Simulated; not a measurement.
## Ti (P6_3/mmc, 2 atoms in the cell): free strain along b against strain, fitted and tested on a withheld row

System: Ti (P6_3/mmc, 2 atoms in the cell), 2 Ti in the cell. From the study “Ti (P6_3/mmc, 2 atoms in the cell) under uniaxial strain along c”.

Method: DFT LDA, scalar-relativistic, plane waves, PAW; PAW set soft_1. Settings shared by all rows: cutoff 420 eV. The PAW files were made for PBE; the program adapts parts of them to the functional of the run, but their partial waves stay those of PBE, an approximation that was not tested in this session. Only the zone centre was solved, so an instability at another wavevector cannot show here.

Stress is positive in compression; energies are extrapolated to zero smearing, and E0 is that at rest; the edges not held and the atoms are relaxed in each cell; all runs use 18×18×12 k points and Methfessel-Paxton smearing of 0.2 eV.

Computed values, one withheld:

```csv
strain (%),free strain along b (%)
-4,1.350
-3,0.995
-2,0.657
-1,0.328
0,0.000
1,-0.319
2,-0.636
3,?
4,-1.274
```

Choose a law, fit it, and give the withheld free strain along b (strain = 3 %).

**Law.** A free edge answers a strain in proportion at first, so a cubic holds the ratio and its change. In symbols, y = c0 + c1 x + c2 x² + c3 x³, both in %, with free strain along b in %.

**Fit.** Least squares on 8 rows gives c0 = 0.0012324, c1 = -0.32167, c2 = 0.0022671 and c3 = -3.8876e-4.

```csv
strain (%),computed,fit,computed − fit
-4,1.350,1.3491,0.0009
-3,0.995,0.9971,-0.0021
-2,0.657,0.6568,0.0002
-1,0.328,0.3256,0.0024
0,0.000,0.0012,-0.0012
1,-0.319,-0.3186,-0.0004
2,-0.636,-0.6361,0.0001
4,-1.274,-1.2741,0.0001
```

At zero strain the ratio is −c1 = 0.322, the Poisson ratio for this pair of directions.

**Prediction.** At strain = 3 % the law predicts -0.9539 %. The computed value is -0.954 %, within one unit of its last digit of the prediction. The row lies between fitted rows, so this is an interpolation. The miss is of the size of the rounding of the printed values.

Measured cost of this study's runs, whether or not they are used above (LDA, Ti, 2 atoms, cutoff 420 eV), all on 4 threads of Intel Xeon at 2.50GHz (Skylake/Cascade Lake), shared host:

| run | k-mesh | runs | wall time |
| --- | --- | --- | --- |
| cell relaxation | 9×9×4 | 1 | 6.7 s |
| cell relaxation | 18×18×10 | 1 | 19 s |
| cell relaxation | 18×18×12 | 9 | 18 to 50 s each |
| DFPT phonons | 18×18×12 | 9 | 52 to 79 s each |

[Logs are printed without paths, hosts, clocks, repeated set-up lines and the standing remarks that a program may print on its own settings, such as how far it seeks lower states.]

[Hosts, paths, dates, database ids (printed as entryN), source tags and the programs' standing remarks are cut or masked in the printed files.]
